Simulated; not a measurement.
# InP under uniaxial strain along [110], part 2 of 3

How do the gap, the valleys and the masses of InP change under stress along [110]? The cell was relaxed beforehand at this level; its volume lies 2.3 % over that of the starting entry.

DFT r2SCAN, spin-orbit coupling, plane waves, PAW; PAW set soft_1.

So far, gap on the ground-state mesh (eV): step 2 (tight relaxation) 1.00; step 4 (band edges, strain +0 %) 1.00; step 6 (band edges, strain -0.5 %) 0.997; step 8 (band edges, strain +0.5 %) 0.975.

The database entry behind the starting cell differs from later determinations by our own check (0.1 to 0.3 % short, probably kX units), so it need not match the best structure at ambient conditions.

**10. Band edges, strain -1 %**

Contents of input.yaml:

```yaml
crystal:
  lattice:
    - [-0.0150740435, 2.9382590816, 2.9686507251]
    - [2.9382590816, -0.0150740435, 2.9686507251]
    - [2.9231850381, 2.9231850381, 0.0]
  atoms:
    - { symbol: In, position: [0.0008447654, 0.0008447654, -0.0008447654] }
    - { symbol: P, position: [0.7491552346, 0.7491552346, 0.7508447654] }
kpoints:
  mp_grid: { grid: [6, 6, 6] }
hamiltonian:
  xc: r2scan
  pseudopotentials: { kind: paw_fr, paw: { folder: soft_1 } }
scf:
  occupations: { method: gaussian, width: 0.01 }
  n_extra_bands: 16
output:
  eigenvalues: true
  eigenstates:
    kpoints:
      - [0.0, 0.0, 0.0]
      - [-1.9193e-05, 0.003741108, 0.003721915]
      - [0.003741108, -1.9193e-05, 0.003721915]
      - [0.003779803, 0.003779803, 0.0]
      - [0.002631791, 0.002631791, 0.005263582]
      - [-0.002658934, 0.002658934, 0.0]
      - [0.002659153, 0.005318087, 0.002631791]
      - [-0.002686296, -2.7362e-05, 0.002631791]
      [... 98 more points cut here ...]
magnetization:
  noncollinear: true
  spin_orbit: true
checkpoint:
  read: start.run
  write: ck
  compress: false
  write_wavefunctions: false
  write_every: 100000
```

On the command line:

```sh
> dft run input.yaml --threads 4 --pin off --max-ram 9216MiB --backend cpu --events-out ev --progress --plain --runs-dir out
```

Numbers of over 12 decimals in the logs are rounded to 6 here.

Log:

```text
[...]
Crystal: 2 atoms, lattice volume = 51.258 Å³
Basis set: ecut = 500 eV, 1307 PW (Γ), exchange–correlation on 128×128×128 points (64 copies of the dense FFT grid, shifted against one another)
Bands: 34, of which v1, the nominal top of the filled ones, is band 18 counted from 1 (17 counted from 0)
Symmetry: 4 space group operations + 4 with time reversal
[...]
k-point 0: bands = [... 14 lower, 6.6300, 6.6300, 6.6912, 6.6912, 7.6791, 7.6791, 10.7397, 10.7397, ... 12 higher]
  k-point 1: bands = [... 14 lower, 6.2639, 6.2648, 6.3371, 6.3501, 8.7116, 8.7120, 11.2156, 11.2795, ... 12 higher]
  k-point 2: bands = [... 14 lower, 5.7690, 5.7696, 5.8667, 5.8778, 8.5518, 8.5522, 11.6943, 11.7039, ... 12 higher]
  k-point 45: bands = [... 14 lower, 4.2402, 4.2402, 4.3839, 4.3839, 8.6821, 8.6821, 9.2406, 9.2406, ... 12 higher]
[key lines of the parts left out:]
SCF converged after 2 iterations
Magnetization: |M| = 0.0000 μB,  M = (+0.0000, +0.0000, +0.0000) μB
Free energy (F): -6361.923767 eV
Fermi energy:    7.185134 eV
```

The job ended after 39 s (4 threads of Intel Xeon at 2.50GHz (Skylake/Cascade Lake), shared host; peak memory 0.73 GiB; 2.4 min of CPU time).

Principal masses from central differences at 0.008 and 0.03 1/Å; none where several bands meet, where no mass tensor could be fitted or where the gap at the point is too small for a parabola; none for the valence maximum, since another band lies close below it and the curvature changes within a few kT or between the two step lengths. Band extrema:

| band | point | k1 | k2 | k3 | valleys in the zone | degeneracy | E - E_VBM (eV) | direct gap there (eV) | m1 (m_e) | m2 (m_e) | m3 (m_e) | DOS mass of one valley (m_e) | conductivity mass (m_e) | non-parabolicity (1/eV) |
| --- | --- | --- | --- | --- | --- | --- | --- | --- | --- | --- | --- | --- | --- | --- |
| conduction | Γ | 0 | 0 | 0 | 1 | 2 | 0.9879 | 0.9879 | 0.073 | 0.0754 | 0.0761 | 0.0748 | 0.0748 | 1.1 |
| valence | Γ | 0 | 0 | 0 | 1 | 2 | 0 | 0.9879 | - | - | - | - | - | - |

The gap is 0.988 eV, -13 meV against the first member of the series.

**11. Cell, strain +1 %**

The cell differs from the one that the last finished run ended in (c 4.134 → 4.218 Å, α 60.3 → 59.7°, β 60.3 → 59.7°; other edges change by under 0.2 %).

input.yaml, the sections that differ from step 10:

```yaml
crystal:
  lattice:
    - [0.0150740435, 2.9671652379, 2.9367735944]
    - [2.9671652379, 0.0150740435, 2.9367735944]
    - [2.9822392813, 2.9822392813, 0.0]
  atoms:
    - { symbol: In, position: [0.0, 0.0, 0.0] }
    - { symbol: P, position: [0.75, 0.75, 0.75] }
scf:
  occupations: { method: gaussian, width: 0.02 }
output:
  forces: true
  stress: true
  eigenvalues: true
relax:
  adjacent_minimum: "off"
  f_tol: 0.001
  max_steps: 60
# kpoints, hamiltonian, magnetization: as in step 10
# checkpoint: removed
```

Log:

```text
[...]
Crystal: 2 atoms, lattice volume = 51.710 Å³
Basis set: ecut = 500 eV, 1331 PW (Γ), exchange–correlation on 128×128×128 points (64 copies of the dense FFT grid, shifted against one another)
Bands: 26, of which v1, the nominal top of the filled ones, is band 18 counted from 1 (17 counted from 0)
[...]
k-point 45: bands = [... 14 lower, 4.0837, 4.0837, 4.2239, 4.2239, 8.5079, 8.5079, 9.0016, 9.0016, ... 4 higher]
--- Relaxed structure (4 steps of the walk, 4 accepted, 0 SCFs on fresh bases) ---
  F+E_penalty+E_count = -6361.92382390 eV   max|allowed force component| = 1.340e-4 eV/Å
  atoms:
    - { symbol: In, position: [-0.000832739, -0.000832739, 0.000832739] }
    - { symbol: P, position: [0.750833, 0.750833, 0.749167] }
[key lines of the parts left out:]
SCF converged after 2 iterations
Magnetization: |M| = 0.0000 μB,  M = (+0.0000, +0.0000, +0.0000) μB
Free energy (F): -6361.923824 eV
Fermi energy:    7.044336 eV
P = ⅓ Tr σ = -0.2945 GPa (-2.945 kbar)
```

Wall time 60 s (4 threads); peak memory 0.74 GiB.

With a free strain of -0.02 % and -0.54 %, built into this cell, the stress on the free axes is gone.

**12. Band edges, strain +1 %**

Contents of input.yaml:

```yaml
crystal:
  lattice:
    - [0.0150740435, 2.9671652379, 2.9367735944]
    - [2.9671652379, 0.0150740435, 2.9367735944]
    - [2.9822392813, 2.9822392813, -1.0e-10]
  atoms:
    - { symbol: In, position: [-0.0008327388, -0.0008327388, 0.0008327388] }
    - { symbol: P, position: [0.7508327388, 0.7508327388, 0.7491672612] }
kpoints:
  mp_grid: { grid: [6, 6, 6] }
hamiltonian:
  xc: r2scan
  pseudopotentials: { kind: paw_fr, paw: { folder: soft_1 } }
scf:
  occupations: { method: gaussian, width: 0.01 }
  n_extra_bands: 16
output:
  eigenvalues: true
  eigenstates:
    kpoints:
      - [0.0, 0.0, 0.0]
      - [1.9193e-05, 0.003777912, 0.003797105]
      - [0.003777912, 1.9193e-05, 0.003797105]
      - [0.003739216, 0.003739216, 0.0]
      - [0.002684959, 0.002684959, 0.005369917]
      - [-0.002657816, 0.002657816, 0.0]
      - [0.002657597, 0.005315412, 0.002684959]
      - [-0.002630454, 2.7362e-05, 0.002684959]
      [... 98 more points cut here ...]
magnetization:
  noncollinear: true
  spin_orbit: true
checkpoint:
  read: start.run
  write: ck
  compress: false
  write_wavefunctions: false
  write_every: 100000
```

Log:

```text
[...]
Crystal: 2 atoms, lattice volume = 51.710 Å³
Basis set: ecut = 500 eV, 1331 PW (Γ), exchange–correlation on 128×128×128 points (64 copies of the dense FFT grid, shifted against one another)
Bands: 34, of which v1, the nominal top of the filled ones, is band 18 counted from 1 (17 counted from 0)
Symmetry: 4 space group operations + 4 with time reversal
[...]
k-point 0: bands = [... 14 lower, 6.5343, 6.5343, 6.5702, 6.5702, 7.5184, 7.5184, 10.6313, 10.6313, ... 12 higher]
  k-point 1: bands = [... 14 lower, 6.1883, 6.1889, 6.2612, 6.2737, 8.6148, 8.6153, 11.0909, 11.1710, ... 12 higher]
  k-point 2: bands = [... 14 lower, 5.7082, 5.7083, 5.8053, 5.8160, 8.4988, 8.4992, 11.6188, 11.6281, ... 12 higher]
  k-point 45: bands = [... 14 lower, 4.0837, 4.0837, 4.2239, 4.2239, 8.5079, 8.5079, 9.0016, 9.0016, ... 12 higher]
[key lines of the parts left out:]
SCF converged after 2 iterations
Magnetization: |M| = 0.0000 μB,  M = (+0.0000, +0.0000, +0.0000) μB
Free energy (F): -6361.923824 eV
Fermi energy:    7.044335 eV
```

Wall time 35 s (4 threads); peak memory 0.74 GiB; 2.2 min of CPU time.

Principal masses from central differences at 0.008 and 0.03 1/Å; none where several bands meet, where no mass tensor could be fitted or where the gap at the point is too small for a parabola; none for the valence maximum, since another band lies close below it and the curvature changes within a few kT or between the two step lengths. Band extrema:

| band | point | k1 | k2 | k3 | valleys in the zone | degeneracy | E - E_VBM (eV) | direct gap there (eV) | m1 (m_e) | m2 (m_e) | m3 (m_e) | DOS mass of one valley (m_e) | conductivity mass (m_e) | non-parabolicity (1/eV) |
| --- | --- | --- | --- | --- | --- | --- | --- | --- | --- | --- | --- | --- | --- | --- |
| conduction | Γ | 0 | 0 | 0 | 1 | 2 | 0.9482 | 0.9482 | 0.0704 | 0.0712 | 0.0734 | 0.0717 | 0.0717 | 1.1 |
| valence | Γ | 0 | 0 | 0 | 1 | 2 | 0 | 0.9482 | - | - | - | - | - | - |

The gap is 0.948 eV, -53 meV against the first member of the series.

**13. Cell, strain -1.5 %**

The cell differs from the one that the last finished run ended in (c 4.218 → 4.113 Å, α 59.7 → 60.5°, β 59.7 → 60.5°; other edges change by under 0.2 %).

input.yaml, the sections that differ from step 12:

```yaml
crystal:
  lattice:
    - [-0.0226110652, 2.9310325425, 2.9766200078]
    - [2.9310325425, -0.0226110652, 2.9766200078]
    - [2.9084214773, 2.9084214773, 0.0]
  atoms:
    - { symbol: In, position: [0.0, 0.0, 0.0] }
    - { symbol: P, position: [0.75, 0.75, 0.75] }
scf:
  occupations: { method: gaussian, width: 0.02 }
output:
  forces: true
  stress: true
  eigenvalues: true
relax:
  adjacent_minimum: "off"
  f_tol: 0.001
  max_steps: 60
# kpoints, hamiltonian, magnetization: as in step 12
# checkpoint: removed
```

Log:

```text
[...]
Crystal: 2 atoms, lattice volume = 51.141 Å³
Basis set: ecut = 500 eV, 1307 PW (Γ), exchange–correlation on 128×128×120 points (64 copies of the dense FFT grid, shifted against one another)
Bands: 26, of which v1, the nominal top of the filled ones, is band 18 counted from 1 (17 counted from 0)
[...]
k-point 45: bands = [... 14 lower, 4.2590, 4.2590, 4.4490, 4.4490, 8.7122, 8.7122, 9.3182, 9.3182, ... 4 higher]
--- Relaxed structure (4 steps of the walk, 4 accepted, 0 SCFs on fresh bases) ---
  F+E_penalty+E_count = -6361.92183962 eV   max|allowed force component| = 2.159e-4 eV/Å
  atoms:
    - { symbol: In, position: [0.00127122, 0.00127122, -0.00127122] }
    - { symbol: P, position: [0.748729, 0.748729, 0.751271] }
[key lines of the parts left out:]
SCF converged after 2 iterations
Magnetization: |M| = 0.0000 μB,  M = (+0.0000, +0.0000, +0.0000) μB
Free energy (F): -6361.921840 eV
Fermi energy:    7.230538 eV
P = ⅓ Tr σ = 0.4641 GPa (4.641 kbar)
```

It took 65 s on 4 threads; peak memory 0.72 GiB; 3.9 min of CPU time.

With a free strain of +0.03 % and +0.81 %, built into this cell, the stress on the free axes is gone.

**14. Band edges, strain -1.5 %**

Contents of input.yaml:

```yaml
crystal:
  lattice:
    - [-0.0226110652, 2.9310325425, 2.9766200078]
    - [2.9310325425, -0.0226110652, 2.9766200078]
    - [2.9084214773, 2.9084214773, 0.0]
  atoms:
    - { symbol: In, position: [0.0012712154, 0.0012712154, -0.0012712154] }
    - { symbol: P, position: [0.7487287846, 0.7487287846, 0.7512712154] }
kpoints:
  mp_grid: { grid: [6, 6, 6] }
hamiltonian:
  xc: r2scan
  pseudopotentials: { kind: paw_fr, paw: { folder: soft_1 } }
scf:
  occupations: { method: gaussian, width: 0.01 }
  n_extra_bands: 16
output:
  eigenvalues: true
  eigenstates:
    kpoints:
      - [0.0, 0.0, 0.0]
      - [-2.8789e-05, 0.003731907, 0.003703117]
      - [0.003731907, -2.8789e-05, 0.003703117]
      - [0.00378995, 0.00378995, 0.0]
      - [0.002618499, 0.002618499, 0.005236999]
      - [-0.002659214, 0.002659214, 0.0]
      - [0.002659542, 0.005318756, 0.002618499]
      - [-0.002700257, -4.1043e-05, 0.002618499]
      [... 98 more points cut here ...]
magnetization:
  noncollinear: true
  spin_orbit: true
checkpoint:
  read: start.run
  write: ck
  compress: false
  write_wavefunctions: false
  write_every: 100000
```

Log:

```text
[...]
Crystal: 2 atoms, lattice volume = 51.141 Å³
Basis set: ecut = 500 eV, 1307 PW (Γ), exchange–correlation on 128×128×120 points (64 copies of the dense FFT grid, shifted against one another)
Bands: 34, of which v1, the nominal top of the filled ones, is band 18 counted from 1 (17 counted from 0)
Symmetry: 4 space group operations + 4 with time reversal
[...]
k-point 0: bands = [... 14 lower, 6.6463, 6.6463, 6.7436, 6.7436, 7.7175, 7.7175, 10.7640, 10.7640, ... 12 higher]
  k-point 1: bands = [... 14 lower, 6.2838, 6.2852, 6.3574, 6.3704, 8.7351, 8.7357, 11.2269, 11.3141, ... 12 higher]
  k-point 2: bands = [... 14 lower, 5.7837, 5.7848, 5.8854, 5.8963, 8.5657, 8.5663, 11.7078, 11.7223, ... 12 higher]
  k-point 45: bands = [... 14 lower, 4.2590, 4.2590, 4.4490, 4.4490, 8.7122, 8.7122, 9.3182, 9.3182, ... 12 higher]
[key lines of the parts left out:]
SCF converged after 2 iterations
Magnetization: |M| = 0.0000 μB,  M = (+0.0000, +0.0000, +0.0000) μB
Free energy (F): -6361.921840 eV
Fermi energy:    7.230537 eV
```

The job ended after 38 s (4 threads; peak memory 0.72 GiB).

Principal masses from central differences at 0.008 and 0.03 1/Å; none where several bands meet, where no mass tensor could be fitted or where the gap at the point is too small for a parabola. Band extrema:

| band | point | k1 | k2 | k3 | valleys in the zone | degeneracy | E - E_VBM (eV) | direct gap there (eV) | m1 (m_e) | m2 (m_e) | m3 (m_e) | DOS mass of one valley (m_e) | conductivity mass (m_e) | non-parabolicity (1/eV) |
| --- | --- | --- | --- | --- | --- | --- | --- | --- | --- | --- | --- | --- | --- | --- |
| conduction | Γ | 0 | 0 | 0 | 1 | 2 | 0.9739 | 0.9739 | 0.0728 | 0.0764 | 0.0774 | 0.0755 | 0.0755 | 1 |
| valence | Γ | 0 | 0 | 0 | 1 | 2 | 0 | 0.9739 | 0.069 | 0.386 | 1.11 | 0.309 | 0.167 | 8.2 |

The gap is 0.974 eV, -27 meV against the first member of the series.

**15. Cell, strain +1.5 %**

The cell differs from the one that the last finished run ended in (c 4.113 → 4.238 Å, α 60.5 → 59.5°, β 60.5 → 59.5°; other edges change by under 0.2 %).

input.yaml, the sections that differ from step 14:

```yaml
crystal:
  lattice:
    - [0.0223600503, 2.9746427918, 2.9285824207]
    - [2.9746427918, 0.0223600503, 2.9285824207]
    - [2.9970028421, 2.9970028421, 0.0]
  atoms:
    - { symbol: In, position: [0.0, 0.0, 0.0] }
    - { symbol: P, position: [0.75, 0.75, 0.75] }
scf:
  occupations: { method: gaussian, width: 0.02 }
output:
  forces: true
  stress: true
  eigenvalues: true
relax:
  adjacent_minimum: "off"
  f_tol: 0.001
  max_steps: 60
# kpoints, hamiltonian, magnetization: as in step 14
# checkpoint: removed
```

Log:

```text
[...]
Crystal: 2 atoms, lattice volume = 51.824 Å³
Basis set: ecut = 500 eV, 1323 PW (Γ), exchange–correlation on 128×128×128 points (64 copies of the dense FFT grid, shifted against one another)
Bands: 26, of which v1, the nominal top of the filled ones, is band 18 counted from 1 (17 counted from 0)
[...]
k-point 45: bands = [... 14 lower, 4.0254, 4.0254, 4.2048, 4.2048, 8.4486, 8.4486, 8.9580, 8.9580, ... 4 higher]
--- Relaxed structure (4 steps of the walk, 4 accepted, 0 SCFs on fresh bases) ---
  F+E_penalty+E_count = -6361.92201850 eV   max|allowed force component| = 1.993e-4 eV/Å
  atoms:
    - { symbol: In, position: [-0.00123018, -0.00123018, 0.00123018] }
    - { symbol: P, position: [0.751230, 0.751230, 0.748770] }
[key lines of the parts left out:]
SCF converged after 2 iterations
Magnetization: |M| = 0.0000 μB,  M = (+0.0000, +0.0000, +0.0000) μB
Free energy (F): -6361.922018 eV
Fermi energy:    7.015187 eV
P = ⅓ Tr σ = -0.4464 GPa (-4.464 kbar)
```

Run time: 54 s. Hardware: 4 threads; peak memory 0.73 GiB.

With a free strain of -0.01 % and -0.82 %, built into this cell, the stress on the free axes is gone.

**16. Band edges, strain +1.5 %**

Contents of input.yaml:

```yaml
crystal:
  lattice:
    - [0.0223600503, 2.9746427918, 2.9285824207]
    - [2.9746427918, 0.0223600503, 2.9285824207]
    - [2.9970028421, 2.9970028421, 0.0]
  atoms:
    - { symbol: In, position: [-0.001230179, -0.001230179, 0.001230179] }
    - { symbol: P, position: [0.751230179, 0.751230179, 0.748769821] }
kpoints:
  mp_grid: { grid: [6, 6, 6] }
hamiltonian:
  xc: r2scan
  pseudopotentials: { kind: paw_fr, paw: { folder: soft_1 } }
scf:
  occupations: { method: gaussian, width: 0.01 }
  n_extra_bands: 16
output:
  eigenvalues: true
  eigenstates:
    kpoints:
      - [0.0, 0.0, 0.0]
      - [2.847e-05, 0.003787433, 0.003815903]
      - [0.003787433, 2.847e-05, 0.003815903]
      - [0.003728787, 0.003728787, 0.0]
      - [0.002698251, 0.002698251, 0.005396501]
      - [-0.002657988, 0.002657988, 0.0]
      - [0.002656782, 0.00531477, 0.002698251]
      - [-0.002616519, 4.1469e-05, 0.002698251]
      [... 98 more points cut here ...]
magnetization:
  noncollinear: true
  spin_orbit: true
checkpoint:
  read: start.run
  write: ck
  compress: false
  write_wavefunctions: false
  write_every: 100000
```

Log:

```text
[...]
Crystal: 2 atoms, lattice volume = 51.824 Å³
Basis set: ecut = 500 eV, 1323 PW (Γ), exchange–correlation on 128×128×128 points (64 copies of the dense FFT grid, shifted against one another)
Bands: 34, of which v1, the nominal top of the filled ones, is band 18 counted from 1 (17 counted from 0)
Symmetry: 4 space group operations + 4 with time reversal
[...]
k-point 0: bands = [... 14 lower, 6.5089, 6.5089, 6.5551, 6.5551, 7.4753, 7.4753, 10.6016, 10.6016, ... 12 higher]
  k-point 1: bands = [... 14 lower, 6.1689, 6.1697, 6.2420, 6.2544, 8.5878, 8.5887, 11.0349, 11.1566, ... 12 higher]
  k-point 2: bands = [... 14 lower, 5.6907, 5.6908, 5.7924, 5.8026, 8.4840, 8.4846, 11.5937, 11.6076, ... 12 higher]
  k-point 45: bands = [... 14 lower, 4.0254, 4.0254, 4.2048, 4.2048, 8.4486, 8.4486, 8.9580, 8.9580, ... 12 higher]
[key lines of the parts left out:]
SCF converged after 2 iterations
Magnetization: |M| = 0.0000 μB,  M = (+0.0000, +0.0000, +0.0000) μB
Free energy (F): -6361.922019 eV
Fermi energy:    7.015186 eV
```

Elapsed: 31 s, on 4 threads; peak memory 0.74 GiB; 2 min of CPU time.

Principal masses from central differences at 0.008 and 0.03 1/Å; none where several bands meet, where no mass tensor could be fitted or where the gap at the point is too small for a parabola; none for the valence maximum, since another band lies close below it and the curvature changes within a few kT or between the two step lengths. Band extrema:

| band | point | k1 | k2 | k3 | valleys in the zone | degeneracy | E - E_VBM (eV) | direct gap there (eV) | m1 (m_e) | m2 (m_e) | m3 (m_e) | DOS mass of one valley (m_e) | conductivity mass (m_e) | non-parabolicity (1/eV) |
| --- | --- | --- | --- | --- | --- | --- | --- | --- | --- | --- | --- | --- | --- | --- |
| conduction | Γ | 0 | 0 | 0 | 1 | 2 | 0.9202 | 0.9202 | 0.0689 | 0.0701 | 0.0733 | 0.0708 | 0.0707 | 1.1 |
| valence | Γ | 0 | 0 | 0 | 1 | 2 | 0 | 0.9202 | - | - | - | - | - | - |

The gap is 0.920 eV, -81 meV against the first member of the series.

**17. Cell, strain -2 %**

The cell differs from the one that the last finished run ended in (c 4.238 → 4.092 Å, α 59.5 → 60.7°, β 59.5 → 60.7°; other edges change by under 0.2 %).

input.yaml, the sections that differ from step 16:

```yaml
crystal:
  lattice:
    - [-0.029950295, 2.9236082115, 2.9840297034]
    - [2.9236082115, -0.029950295, 2.9840297034]
    - [2.8936579165, 2.8936579165, 0.0]
  atoms:
    - { symbol: In, position: [0.0, 0.0, 0.0] }
    - { symbol: P, position: [0.75, 0.75, 0.75] }
scf:
  occupations: { method: gaussian, width: 0.02 }
output:
  forces: true
  stress: true
  eigenvalues: true
relax:
  adjacent_minimum: "off"
  f_tol: 0.001
  max_steps: 60
# kpoints, hamiltonian, magnetization: as in step 16
# checkpoint: removed
```

Log:

```text
[...]
Crystal: 2 atoms, lattice volume = 51.007 Å³
Basis set: ecut = 500 eV, 1307 PW (Γ), exchange–correlation on 128×128×120 points (64 copies of the dense FFT grid, shifted against one another)
Bands: 26, of which v1, the nominal top of the filled ones, is band 18 counted from 1 (17 counted from 0)
[...]
k-point 45: bands = [... 14 lower, 4.2792, 4.2792, 4.5196, 4.5196, 8.7422, 8.7422, 9.4041, 9.4041, ... 4 higher]
--- Relaxed structure (4 steps of the walk, 4 accepted, 0 SCFs on fresh bases) ---
  F+E_penalty+E_count = -6361.91911413 eV   max|allowed force component| = 2.969e-4 eV/Å
  atoms:
    - { symbol: In, position: [0.00169093, 0.00169093, -0.00169093] }
    - { symbol: P, position: [0.748309, 0.748309, 0.751691] }
[key lines of the parts left out:]
SCF converged after 2 iterations
Magnetization: |M| = 0.0000 μB,  M = (+0.0000, +0.0000, +0.0000) μB
Free energy (F): -6361.919114 eV
Fermi energy:    7.281648 eV
P = ⅓ Tr σ = 0.6449 GPa (6.449 kbar)
```

It took 62 s on 4 threads; peak memory 0.72 GiB.

With a free strain of +0.03 % and +1.06 %, built into this cell, the stress on the free axes is gone.

[end of part 2 of 3]

[Launcher and loader lines and one remark on files are left out of these logs.]

[Logs are printed without paths, hosts, clocks, repeated set-up lines and the standing remarks that a program may print on its own settings, such as how far it seeks lower states.]

[Hosts, paths, dates, database ids (printed as entryN), source tags and the programs' standing remarks are cut or masked in the printed files.]
